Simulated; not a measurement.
# Mg2Ge (Fm-3m): a band-gap study from PBE to G0W0 at the band limit, part 3 of 3

Wanted: the gap of Mg2Ge (Fm-3m) by functionals, hybrids and G0W0, carried to the basis limit, with what remains uncertain.

Density functionals, hybrids, G0W0, plane waves, PAW. Known limits of the many-body steps: not at the basis limit; mesh may overstate the screening; no spin-orbit coupling; coarse k mesh.

So far. Step 13 (G0W0@HSE06, 4×4×4 mesh, 193 empty bands, screening to …): Against the run with 4×4×4 mesh, 193 empty bands, screening to 120 eV, PAW set soft_1 files on PBE, the gap moves by +0.18 eV, while the start moved by +0.42 eV. Step 14 (G0W0@PBE, 4×4×4 mesh, 193 empty bands, screening to 120 …): Against the run with 4×4×4 mesh, 193 empty bands, screening to 120 eV, PAW set soft_1 files, the gap moves by −0.03 eV.

The database entry behind the starting cell differs from later determinations by our own check (0.1 to 0.3 % short, probably kX units), so it need not match the best structure at ambient conditions.

In doubt: masses and optical values from hybrid runs of this build are listed as unsure (steps 13, 16), which bears on the screening that GW takes from such a start.

## 15. G0W0@PBE, 4×4×4 mesh, 193 empty bands, screening to 120 eV, hard PAW files

Other atomic data (hard PAW) test the pseudisation: the cutoff goes from 420 to 820 eV, with the same valence electrons.

This step: G0W0 on PBE, plane waves, PAW.

input.yaml reads:

```yaml
crystal:
  lattice:
    - [0.0, 3.189, 3.189]
    - [3.189, 0.0, 3.189]
    - [3.189, 3.189, 0.0]
  atoms:
    - { symbol: Mg, position: [0.25, 0.25, 0.25] }
    - { symbol: Mg, position: [0.75, 0.75, 0.75] }
    - { symbol: Ge, position: [0.0, 0.0, 0.0] }
kpoints:
  mp_grid: { grid: [4, 4, 4] }
hamiltonian:
  xc: pbe
  pseudopotentials: { kind: paw, source: dft }
scf:
  occupations: { method: fixed }
gw:
  n_empty_bands: 193
  ecut_chi: 120
  qp_bands: [v2, c2]
  qp_kpoints: band_edges
  screening: { model: contour_deformation }
```

Command:

```bash
> dft run input.yaml --threads 24 --pin off --max-ram 82944MiB --backend cuda --events-out ev --progress --plain --runs-dir out --devices 1 --max-vram 78GiB
```

Numbers of over 12 decimals in the logs are rounded to 6 here.

Output:

```text
GPUs: using 1 of 1 available (devices: 1).
[...]
GPU FFT provider: cuFFT
GPU libraries: cuBLAS 13.8.1, cuFFT 12.4.0, cuSOLVER 12.3.2
[...]
Crystal: 3 atoms, lattice volume = 64.862 Å³
Basis set: ecut = 820 eV, 3479 PW (Γ)
Bands: 21, of which v1, the nominal top of the filled ones, is band 17 counted from 1 (16 counted from 0)
Symmetry: 48 space group operations
[...]
k-points: 8 of 64
[...]
1    19     10.6497    -5.8021    -4.2171    -9.9645  0.7468    10.5950    10.5949  root
[...]
6    16      5.4011   -13.1239     1.6487   -10.9310  0.7304     4.8499     4.8569  root
     6    17      5.4011   -13.1239     1.6487   -10.9310  0.7304     4.8499     4.8569  root
     6    18      7.5337    -5.0888    -3.4506    -8.3906  0.7673     7.3849     7.3851  root
     6    19      7.9402    -6.6849    -3.5626   -10.2086  0.7624     7.9014     7.9014  root
[key lines of the parts left out:]
SCF converged after 7 iterations
Free energy (F): -8147.512325 eV
Fermi energy:    7.428210 eV
```

It took 3.1 s on 1 × NVIDIA GB200 (shared by 2 runs) with 24 threads of Arm Neoverse V2, shared host; peak memory 1.2 GiB; 8 s of CPU time.

This step gave:

```
bands summed                                 : 210
RPA ε∞ on this mesh (eigenvalues)            : 37.86, 37.86, 37.86
plane waves in the screening matrix          : 181
G0W0 gap on the mesh                         : 0.4593 eV
k of the valence top                         : 0, 0, 0
k of the conduction bottom                   : 0, -0.5, -0.5
starting gap on the mesh                     : 0.1055 eV
least direct G0W0 gap on the computed points : 1.669 eV
```

Against the run with 4×4×4 mesh, 193 empty bands, screening to 120 eV, PAW set soft_1 files, the gap moves by +0.003 eV.

## 16. G0W0@PBE0, 4×4×4 mesh, 193 empty bands, screening to 120 eV, PAW set soft_1 files

This step: G0W0 on PBE0, plane waves, PAW; PAW set soft_1.

Edit input.yaml of step 15 so:

```diff
@@ -12,4 +12,4 @@
 hamiltonian:
-  xc: pbe
-  pseudopotentials: { kind: paw, source: dft }
+  xc: pbe0
+  pseudopotentials: { kind: paw, paw: { folder: soft_1 } }
 scf:
```

Output:

```text
GPUs: using 1 of 1 available (devices: 1).
[...]
Crystal: 3 atoms, lattice volume = 64.862 Å³
Basis set: ecut = 420 eV, 1243 PW (Γ)
Bands: 21, of which v1, the nominal top of the filled ones, is band 17 counted from 1 (16 counted from 0)
Symmetry: 48 space group operations
[...]
k-points: 8 of 64
[...]
1    17      5.8209   -13.1003     0.8381   -12.2548  0.7892     5.8135     5.8135  root
     1    18      8.9869    -7.0338    -3.7333   -10.4442  0.7951     8.6650     8.6640  root
     1    19     10.8294    -5.6105    -3.9299    -9.1071  0.7816    10.3984    10.3961  root
[...]
6    16      4.0309   -13.1385     1.4265   -11.7723  0.7716     4.0911     4.0912  root
     6    17      4.0309   -13.1385     1.4265   -11.7723  0.7716     4.0911     4.0912  root
     6    18      7.4562    -4.9290    -3.3162    -7.8588  0.8044     7.0711     7.0698  root
     6    19      7.9860    -6.4731    -3.4152    -9.5398  0.7989     7.6386     7.6375  root
```

The job ended after 7.4 s (1 × NVIDIA GB200 (shared by 2 runs) with 24 threads; peak memory 1.2 GiB; 23 s of CPU time).

This step gave:

```
bands summed                                 : 210
RPA ε∞ on this mesh (eigenvalues)            : 15.71, 15.71, 15.71
plane waves in the screening matrix          : 181
G0W0 gap on the mesh                         : 0.7832 eV
k of the valence top                         : 0, 0, 0
k of the conduction bottom                   : 0, -0.5, -0.5
starting gap on the mesh                     : 1.148 eV
least direct G0W0 gap on the computed points : 2.131 eV
```

Against the run with 4×4×4 mesh, 193 empty bands, screening to 120 eV, PAW set soft_1 files on HSE06, the gap moves by +0.15 eV, while the start moved by +0.63 eV.

## 17. The ladder

Times are wall times on 1 × NVIDIA GB200 (shared by 2 runs) with 24 threads of Arm Neoverse V2, shared host, good to a factor of about two. G0W0 rows are gaps on the mesh, lowered by the amount that the mesh misses the start's edges, a rough step that assumes the same correction there.

| level | gap (eV) | least direct gap (eV) | time |
| --- | --- | --- | --- |
| PBE | 0.14 | 1.06 | 1.3 s |
| LDA | 0.13 | 0.91 | 1.4 s |
| PBEsol | 0.08 | 0.99 | 1.4 s |
| PBE+SOC | 0.08 | 0.99 | 2.3 s |
| HSE06 | 0.52 | 1.76 | 3.7 s |
| PBE0 | 1.15 | 2.38 | 3.5 s |
| DDH-PBE0 | 0.35 | 1.36 | 7.2 s |
| G0W0@PBE (68 empty bands) | 0.29 | - | 2.4 s |
| G0W0@PBE (193 empty bands) | 0.46 | - | 2.6 s |
| G0W0@PBE (416 empty bands) | 0.52 | - | 3.9 s |
| G0W0@HSE06 (193 empty bands) | 0.64 | - | 6.9 s |
| G0W0@PBE (193 empty bands, plasmon pole) | 0.43 | - | 3.2 s |
| G0W0@PBE (193 empty bands, hard PAW) | 0.46 | - | 3.1 s |
| G0W0@PBE0 (193 empty bands) | 0.78 | - | 7.4 s |

## 18. Adding up the best estimate

| term | eV | running total (eV) |
| --- | --- | --- |
| G0W0 on the mesh, top rung | 0.519 | 0.519 |
| to the limit, by a line in one over the bands through the two top rungs | +0.059 | 0.577 |
| spin-orbit change, from PBE | −0.063 | 0.514 |

Changes that are not added in, each against a run with equal bands and cutoff:

| change | eV |
| --- | --- |
| start HSE06 | +0.18 |
| plasmon pole in place of full frequency | −0.03 |
| hard PAW files | +0.003 |
| start PBE0 | +0.33 |

## 19. Outcome

```yaml
pbe_gap: 0.14 eV, indirect
hse06: 0.52 eV
pbe0: 1.15 eV
ddh_pbe0: 0.35 eV
g0w0_top_rung_on_the_mesh: 0.52 eV
best_estimate_g0w0_pbe_with_spin_orbit_change: 0.51 eV
gw_settings_of_the_top_rung: 4×4×4 mesh, 416 empty bands, screening to 200 eV, PAW set soft_1 files
known_limits: one-shot GW, static lattice; one k mesh, untested; mesh may overstate the screening; coarse k mesh
```

In words: The best estimate for G0W0@PBE is 0.51 eV, indirect by PBE+SOC, against 0.08 eV at the start (both with spin-orbit coupling). The pair of rungs below gives a limit −0.01 eV away. Of the changes left open the largest, +0.33 eV, comes from starting at PBE0. Among the functionals HSE06 comes nearest: −0.06 eV from the estimate without its spin-orbit term (0.58 eV). That ranking leans on the start chosen for G0W0. The RPA ε∞ on the GW mesh averages 37.8 against 16.4 from perturbation theory, which takes a denser mesh of its own: the GW mesh overstates the screening, which tends to leave the correction low. All runs took 60 s, 50 % of it in G0W0. The 4×4×4 mesh is coarse for this cell (its supercell is 18 Å along the shortest edge). The RPA ε∞ on it, from the PBE start, is 37.81; such meshes misread the long-range screening, most where the gap is narrow. The RPA ε∞ on this mesh reaches over 25; with a narrow direct gap a coarse mesh can overstate it, and the correction is then too small.

[Paths, hosts, dates, memory and timing lines, banners, echoed tables and standing remarks are left out of the program output.]

[Logs are printed without paths, hosts, clocks, repeated set-up lines and the standing remarks that a program may print on its own settings, such as how far it seeks lower states.]

[Runs of the session that timed out or met a known fault of the program may be left out.]

[Cells called generated may have been cut or substituted from an entry of the Crystallography Open Database or the Materials Project.]

[Hosts, paths, dates, database ids (printed as entryN), source tags and the programs' standing remarks are cut or masked in the printed files.]
